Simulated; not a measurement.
# V_C-H in SiC (F-43m), charge +3, part 2 of 2

One charge state (+3) of a complex in SiC (F-43m), run in a cell of 54 host atoms with 1 C taken out and 1 H put in.

Plane-wave PAW DFT, r2SCAN; relaxation and single points of a defect supercell at fixed charge in a uniform background.

So far. Step 2 (Geometry, r2SCAN): Neighbours of the added atoms: H54: Si28 1.73, Si32 1.74, Si44 2.53 Å.

## (3) Single point on the relaxed structure

Level of this step: plane-wave PAW DFT, r2SCAN; single point of a charged defect supercell on the structure relaxed with r2SCAN; PAW set soft_1.

This run also reports how far each state near the gap is spread, and the spin density at the nuclei.

qp3_M2.point/input.yaml

```yaml
crystal:
  checkpoint: "../qp3_M2.relax.run"
  host: checkpoint
total_charge: 3
basis:
  ecutwfc: 500
  xc_grid: 2
hamiltonian:
  xc: r2scan
  pseudopotentials: { kind: paw, paw: { folder: soft_1 } }
kpoints:
  mp_grid: { grid: [2, 2, 2], shift: [0.5, 0.5, 0.5] }
magnetization:
  spin_polarized: true
  initial_magnetization: 2
  spin_locking: { lock_magnetization: hard }
scf:
  occupations: { method: fixed }
  max_iter: 100
output:
  forces: true
  eigenvalues: true
  charged_corrections:
    epsilon: 7.06
    static_epsilon: 10.43
    defect_position: [0.416667, 0.416667, 0.416667]
  eigenstates: { localisation: true }
  populations: true
  efg: {}
  band_densities: [{ bands: [v1, v1] }, { bands: [c1, c1] }]
  write_density: true
  write_potential: true
  volumetric_format: npy
checkpoint:
  read: "../qp3_M2.relax.run"
  write: "../qp3_M2.point.run"
  compress: false
  write_wavefunctions: false
  write_every: 100000
```

On the command line:

```
> dft run input.yaml --threads 4 --pin off --max-ram 7536MiB --backend cpu --events-out ev --progress --plain --runs-dir out
```

Numbers of over 12 decimals in the logs are rounded to 6 here.

What it wrote:

```text
[...]
crystal.checkpoint: the structure is that of <dir>, a `relax` run, at its step 12: its result, under r2scan at a charge of 3 e; 54 atoms read, 0 with a starting moment; crystal.structure_sha256 for this input is
[...]
Crystal: 54 atoms, lattice volume = 558.142 Å³
Basis set: ecut = 500 eV, 14163 PW (Γ), exchange–correlation on 144×144×144 points (8 copies of the dense FFT grid, shifted against one another)
Bands: 160, of which v1, the nominal top of the filled ones, is band 105 counted from 1 (104 counted from 0)
Symmetry: 1 space group operations
[...]
k-points: 4 of 8 (time reversal used)
[...]
Stability of the state it starts from, as read at its close in the collinear treatment: not read, because the mixer in use, unlike msr1, does not test its closes by its own steps (another_mixer); its run was given moments
Starting moments: Σ|m| = 2 μB on 54 of 54 sites; this step starts from the density that it was given
[...]
SCF iter   1: F=—  HF=-23855.534114 eV  |F-HF|=—  |Δ(HF+E_count)|=         —  Δρ=4.60e-7 (↑4.37e-7 ↓4.60e-7)  dr2=3.02e-9  dr2_τ=2.18e-11  dr2_m=4.23e-11  M=2.000 μB ∫|m|=2.150 μB  β_m=1.20  ethr=4.55e-12  ⟨swp⟩=3.5  Hψ=2990  notcnv=0
[...]
SCF iter   2: F=-23855.534114 eV  HF=-23855.534114 eV  |F-HF|=1.99e-9  |Δ(HF+E_count)|=   1.76e-9  Δρ=3.45e-7 (↑3.32e-7 ↓3.45e-7)  dr2=1.63e-9  dr2_τ=1.21e-11  dr2_m=1.72e-11  M=2.000 μB ∫|m|=2.150 μB  ethr=1.44e-12  ⟨swp⟩=7.0  Hψ=5788  notcnv=0
SCF 1 converged in 2 iterations: F = -23855.534114 eV  dr2 = 1.63e-9
[...]
this state was not tested for a lower state beside it, because the mixer in use, unlike msr1, does not test its closes by its own steps (another_mixer; see scf.mixing.algorithm and scf.lower_state_search)
SCF converged after 2 iterations
Magnetization: 2.0000 μB (106.0000 up, 104.0000 down)
Absolute magnetization: 2.1548 μB (∫|ρ↑−ρ↓|, with the PAW one-centre terms)
[...]
Per-site moments (μB) at R_I (Å): [(0.00190866, 0.776667), (0.027803, 0.775861), (0.00560566, 0.774503), [... 51 left out ...]
Free energy (F): -23855.534114 eV
[...]
Internal energy: -23855.534114 eV  (E = F + TS)
E sigma→0 (E₀):  -23855.534114 eV
Fermi energy:    9.696767 (↑ 10.349848, ↓ 9.043687) eV
[...]
--- Forces (eV/Å), atoms counted from 1 ---
  atom   1  Si     0.00107649     0.00022550     0.00224644
  atom   2  C      0.00033399     0.00059384    -0.00092732
  [... 7 atoms left out ...]
  atom  10  C     -0.00378837     0.00380543     0.00007369
  [... 13 atoms left out ...]
  atom  24  C     -0.00804053    -0.00429669     0.00413067
  [... 2 atoms left out ...]
  atom  27  Si    -0.00616248    -0.00364575    -0.00103019
  atom  28  Si    -0.00092343     0.00678350    -0.00123982
  [... 2 atoms left out ...]
  atom  31  C     -0.00612665    -0.00060417    -0.00020342
  atom  32  Si     0.00599127     0.00068876    -0.00401400
  atom  33  C      0.00234986     0.00108744     0.00000996
  [... 10 atoms left out ...]
  atom  44  Si    -0.00223937    -0.00323872    -0.00293573
  atom  45  C     -0.00219640     0.00305278     0.00206042
  [... 8 atoms left out ...]
  atom  54  H      0.00576986    -0.00286264     0.00645802
  max |Σ_I F_I| component: 9.04e-3 eV/Å
--- PAW observables at the nuclei: V_zz in 10²¹ V/m², potentials from the cell's mean, atoms counted from 1 ---
  [... 18 lines on atoms farther from the defect left out ...]
  atom  10  C  V_zz =    +0.959350   η = 0.5446   by run symmetry: allowed
            electrostatic potential = -418.001433 V   contact ρ = 865.729934 e/Å³   contact ρ_s (e/Å³): all electrons +0.066644, valence +0.081738
  [... 26 lines on atoms farther from the defect left out ...]
  atom  24  C  V_zz =    +1.005319   η = 0.6681   by run symmetry: allowed
[...]
atom  27  Si V_zz =    +8.308535   η = 0.1556   by run symmetry: allowed
[...]
atom  28  Si V_zz =    +8.563907   η = 0.1753   by run symmetry: allowed
[...]
atom  31  C  V_zz =    +1.012462   η = 0.6636   by run symmetry: allowed
[...]
atom  32  Si V_zz =    +8.748310   η = 0.1677   by run symmetry: allowed
[...]
atom  33  C  V_zz =    +0.292438   η = 0.6299   by run symmetry: allowed
[...]
atom  44  Si V_zz =    +8.350539   η = 0.1315   by run symmetry: allowed
[...]
atom  45  C  V_zz =    +0.956096   η = 0.5266   by run symmetry: allowed
[...]
atom  54  H  V_zz =    +1.025502   η = 0.0921   by run symmetry: allowed
[...]
--- Charged-cell corrections in eV (Makov–Payne, q = +3.000 e, ε = 7.060 of the electrons, 10.430 with the ions) ---
[...]
E_corr1          = +3.219717  (monopole, q²α_M/2εL)
  F Makov-Payne    = n/a  (the rows are of the electrons' constant alone; dft place-levels tells what screens the charge)
[...]
--- Band table (eV; the first three rows and the last of 8) ---
[...]
[... further k-points left out ...]
--- Löwdin populations: 54 sites ---
  site symbol       q [e]    m [muB]
     0     Si      2.9091    -0.0071
     1      C      4.9318     0.0451
  [... 7 atoms left out ...]
     9      C      4.9088     0.0219
  [... 13 atoms left out ...]
    23      C      4.9103     0.0348
  [... 2 atoms left out ...]
    26     Si      3.0426     0.3095
    27     Si      2.9531     0.0460
  [... 2 atoms left out ...]
    30      C      4.9102     0.0349
    31     Si      2.9510     0.0451
    32      C      4.9241     0.0479
  [... 10 atoms left out ...]
    43     Si      3.0449     0.3251
    44      C      4.9086     0.0241
  [... 8 atoms left out ...]
    53      H      1.1271     0.0248
  spilling = 0.009976 (of n_electrons = 210.000000)
--- Band densities, each state counted as filled ---
  window                                       electrons  max residual (eV)  cut levels
  bands: [v1, v1]                    1.000000 + 1.000000             7.8e-6           0
  bands: [c1, c1]                    1.000000 + 1.000000             3.0e-5           0
```

Elapsed: 54 s, on 4 threads of Arm Neoverse V1, shared host; peak memory 2.7 GiB.

From eigenstates.tsv, first k-point; energies on the run's zero. The participation number counts the atoms that a state is spread over, of 54; bands count from 0.

```csv
spin,band,energy (eV),occupation,participation,largest share on,share
down,98,8.346,1.00,29.3,C35,0.09
down,99,8.408,1.00,37.5,C24,0.04
down,100,8.417,1.00,32.5,C53,0.06
down,101,8.526,1.00,37.3,C41,0.05
down,102,8.584,1.00,37.5,C18,0.05
down,103,9.044,1.00,31.4,C18,0.05
down,104,9.097,0.00,32.1,C37,0.05
down,105,11.243,0.00,11.8,Si27,0.22
down,106,11.843,0.00,15.7,H54,0.13
down,107,12.054,0.00,24.8,Si44,0.14
down,108,12.280,0.00,38.9,Si27,0.08
up,100,8.378,1.00,31.8,C53,0.06
up,101,8.444,1.00,37.6,C49,0.04
up,102,8.467,1.00,37.2,C18,0.05
up,103,8.949,1.00,31.7,C37,0.05
up,104,8.954,1.00,31.4,C18,0.05
up,105,10.350,1.00,10.8,Si27,0.21
up,106,11.526,0.00,10.0,Si44,0.24
up,107,11.711,0.00,13.3,H54,0.15
up,108,12.146,0.00,46.6,Si27,0.04
up,109,12.206,0.00,49.7,H54,0.03
up,110,12.360,0.00,46.9,H54,0.05
```

Under r2SCAN at the first k-point of a 2×2×2 shifted mesh, the highest filled state is spin up, spread over 11 of 54 atoms, and the lowest empty one, 1.25 eV below it, is spin down, spread over 32 of 54 atoms.

Löwdin populations of the atoms near the centre, and their excess over far atoms of the same element, which can also hold differences between inequivalent host sites (the log counts sites from 0):

```csv
atom,distance from the centre (Å),electrons,excess
H54,0.64,1.127,-
Si32,2.03,2.951,0.044
Si28,2.04,2.953,0.046
Si44,2.09,3.045,0.138
Si27,2.09,3.043,0.136
C31,3.04,4.910,-0.018
C24,3.05,4.910,-0.018
C45,3.05,4.909,-0.020
```

The largest moments in the atoms' spheres: Si44 0.05, Si27 0.05, H54 0.05, C18 0.04, C41 0.04, C49 0.04 μB.

Contact couplings A = (2/3) μ0 ge μB gN μN ρs / (2S h), for each element's most abundant magnetic isotope:

```csv
atom,isotope,distance from the centre (Å),contact spin density (e/Å³),A (MHz)
Si44,29Si,2.09,1.27,-83.5
Si27,29Si,2.09,1.19,-78.3
H54,1H,0.64,0.147,48.6
Si28,29Si,2.04,0.454,-29.9
Si32,29Si,2.03,0.441,-29.0
Si9,29Si,4.75,0.300,-19.8
Si3,29Si,4.73,0.203,-13.4
Si7,29Si,4.74,0.203,-13.3
Si25,29Si,4.74,0.187,-12.3
Si21,29Si,4.73,0.187,-12.3
```

Spin density in the ac plane at fractional y = 0.417, through the centre, with atoms of C and H within 0.45 Å of it.

Ten even steps from '_' (-0.005 e/Å³) to '@' (0.074 e/Å³), each cell a mean:
```
________________..::::::....______________..::::::..
__________________........__________________........
__________________......______________________......
....____________........__________......__________..
..::....________..::::::..________..::..____________
..::::....______..::--::::..______..::::....________
__..::::..________..::----....________..::::..______
____..............__..::::....__________..::....____
__________....----::..__....______________....______
____________..--++++::..____________________________
....________..::++**==..__________....______________
......________..::==--..__________......____________
__::::______..____....______..____..::..____________
__....______..::::________::::::____....____........
..__....____::==++==::::::==**++::____..............
..__......__..==%%%%**++++**@@@@++..____............
..____________..++%%%%******%%@@**::____________....
________________..--++++++++++**==..________________
..__________....____..::::::::::..______..__________
....__________........______________......________..
..::..__________..--==::__________..----..__________
..::::..__________..--==::..______..----..__________
____..::....____....::--::::............::::..______
______......____..::----::..........____::--::::..__
```
Columns run along a (9.2 Å), rows up along c (9.2 Å). Atoms in or near the plane, at fractional coordinates: C at (0.08, 0.08), C at (0.09, 0.42), C at (0.08, 0.75), C at (0.42, 0.08), C at (0.42, 0.75), C at (0.75, 0.08), C at (0.75, 0.42), C at (0.75, 0.75), H at (0.37, 0.47).

Valence density in the ac plane at fractional y = 0.417, through the centre, with atoms of C and H within 0.45 Å of it. It is the smooth field of the valence electrons, not physical close to the nuclei.

Values in e/Å³, 13 rows by 16 columns, each cell a mean:
```
0.3 0.4 0.4 0.3 0.3 0.3 0.4 0.4 0.4 0.3 0.3 0.4 0.4 0.4 0.3 0.3
0.7 0.4 0.2 0.1 0.3 0.6 0.6 0.2 0.1 0.2 0.5 0.6 0.3 0.1 0.1 0.4
1.3 1.4 0.6 0.2 0.3 0.9 1.5 0.9 0.3 0.2 0.6 1.4 1.1 0.4 0.2 0.4
1.0 1.5 1.3 0.6 0.4 0.8 1.4 1.5 0.8 0.4 0.5 1.3 1.6 1.1 0.4 0.4
0.4 0.6 0.6 0.5 0.3 0.4 0.5 0.6 0.5 0.4 0.3 0.5 0.7 0.6 0.5 0.3
0.5 0.3 0.1 0.1 0.2 0.4 0.3 0.2 0.1 0.2 0.4 0.5 0.2 0.1 0.2 0.3
1.1 1.1 0.4 0.1 0.1 0.4 0.6 0.2 0.1 0.2 0.6 1.2 0.8 0.2 0.1 0.4
1.1 1.6 1.2 0.4 0.2 0.2 0.3 0.2 0.1 0.2 0.6 1.4 1.5 0.8 0.3 0.4
0.5 0.9 1.0 0.6 0.3 0.2 0.1 0.1 0.1 0.2 0.4 0.7 1.0 0.8 0.5 0.3
0.4 0.3 0.2 0.2 0.3 0.4 0.3 0.1 0.1 0.2 0.3 0.4 0.3 0.2 0.2 0.3
0.9 0.7 0.2 0.1 0.3 0.7 0.8 0.3 0.1 0.2 0.5 0.9 0.5 0.2 0.1 0.4
1.3 1.6 0.9 0.3 0.3 0.9 1.6 1.2 0.4 0.2 0.6 1.5 1.4 0.6 0.2 0.4
0.8 1.3 1.2 0.7 0.3 0.6 1.2 1.4 0.9 0.4 0.4 1.1 1.4 1.1 0.5 0.4
```
Columns run along a (9.2 Å), rows up along c (9.2 Å). Atoms in or near the plane, at fractional coordinates: C at (0.08, 0.08), C at (0.09, 0.42), C at (0.08, 0.75), C at (0.42, 0.08), C at (0.42, 0.75), C at (0.75, 0.08), C at (0.75, 0.42), C at (0.75, 0.75), H at (0.37, 0.47).

Electrostatic potential energy in the ac plane at fractional y = 0.417, through the centre, with atoms of C and H within 0.45 Å of it. With pseudopotentials it is smooth inside the atoms' cores, unlike the true potential.

Ten even steps from '0' (-45 eV) to '9' (13 eV), each cell a mean:
```
47999974458999864468999853
57899987557999986568999975
78999999878999998778999998
87899999877999999878999999
52379999842489999733699999
60027888840048999720169999
74016866772027877851048877
67657854477568854676568755
57899974458999864468999853
57899997668999986568999975
78999999888999998788999998
87899999978999999878999999
62379999987999999733699999
61027999999999999720179999
84115888999999988851058877
68657876789999876776568755
47899875578999975568999853
57899986568999987567999975
78999998778999998878999998
87899999888999999878999999
62379999852589999733699999
60028999840048999720169999
84016877872027877851048877
68657864577557865676468755
```
Columns run along a (9.2 Å; values clipped at the 3rd and 97th percentile), rows up along c (9.2 Å). Atoms in or near the plane, at fractional coordinates: C at (0.08, 0.08), C at (0.09, 0.42), C at (0.08, 0.75), C at (0.42, 0.08), C at (0.42, 0.75), C at (0.75, 0.08), C at (0.75, 0.42), C at (0.75, 0.75), H at (0.37, 0.47).

From the caveats of place-levels on the r2SCAN run of this state at a 2×2×2 shifted mesh, each cut to its opening words:

- charge +3 (2 μB): it parts from the run at its places by a charge that spreads by about 2 Å along one vector (1.3 Å or more is wide), by its potential at epsilon 7.06, taken for [...]
- charge +3 (2 μB): its alignment with the host at atomic sites is doubtful: the mean over the far sites moves by -0.1520 eV from their farther parts to their nearer, more than [...]
- charge +3 (2 μB): its moments are held at its close (magnetization.spin_locking), by a field of 0.627 eV a Bohr magneton, and its energy and levels are of the state that this [...]
- charge +3 (2 μB): filled levels lie above empty ones at the fixed electron count
- charge +3 (2 μB): flagged: stability check not made

## (4) Summary of results

```
charge                                                                 : +3
total moment                                                           : 2.00 μB, locked in the input
energy over the lowest state of this charge, uncorrected               : 1.62 eV
energy gained in the first finished relaxation of this state as set up : 2.85 eV, from the start as set up
largest displacement from the places given at the start                : 0.56 Å
atoms nearest to the centre                                            : H 0.64, Si 2.03, Si 2.04, Si 2.09, Si 2.09, C 3.04, C 3.05, C 3.05, C 3.05, C 3.08, C 3.08, C 3.09, C 3.09 Å
highest filled state at the first k-point                              : spin up, spread over 11 of 54 atoms
lowest empty state at the first k-point                                : 1.25 eV below it, spin down, spread over 32 of 54 atoms
```

What this shows: At charge +3 the cell relaxes by 2.85 eV from its start (a figure that depends in part on that start) in its first finished relaxation; after the last one (r2SCAN) atoms stand up to 0.56 Å from the places given at the start; at the first k-point the highest filled state is spread over 11 of 54 atoms and the lowest empty one lies 1.25 eV below it. place-levels (r2SCAN) holds charge +3 at 0 μB (lowest) and 2 μB (1.42 eV over the lowest), and puts (+4/+3) at -0.02 eV (with band filling) and (+3/+2) at 0.39 eV above the valence top, with a gap of 1.71 eV. Another run of this charge, with another spin or start, lies 1.62 eV lower under r2SCAN at a 2×2×2 shifted mesh, so this is not the ground state. The energy fell by 2.851 eV from the randomly displaced start; against the sites as typed, H54 ends farthest off, by 0.56 Å, once the mean shift is taken out. Under r2SCAN the spin or a carrier reads as spread out; as far as it is, those hyperfine couplings shrink as the cell grows and aren't those of a centre alone. Keep in mind: r2SCAN makes the gap too small and tends to spread out bound carriers.

[Logs are printed without paths, hosts, clocks, repeated set-up lines and the standing remarks that a program may print on its own settings, such as how far it seeks lower states.]

[Hosts, paths, dates, database ids (printed as entryN), source tags and the programs' standing remarks are cut or masked in the printed files.]

[A defect's name tells the site on which it was built; relaxed atoms can leave that site.]

[For some hosts the program warned that the k-mesh of the response run may be too coarse for force constants and the static dielectric constant; such warnings are not shown here.]
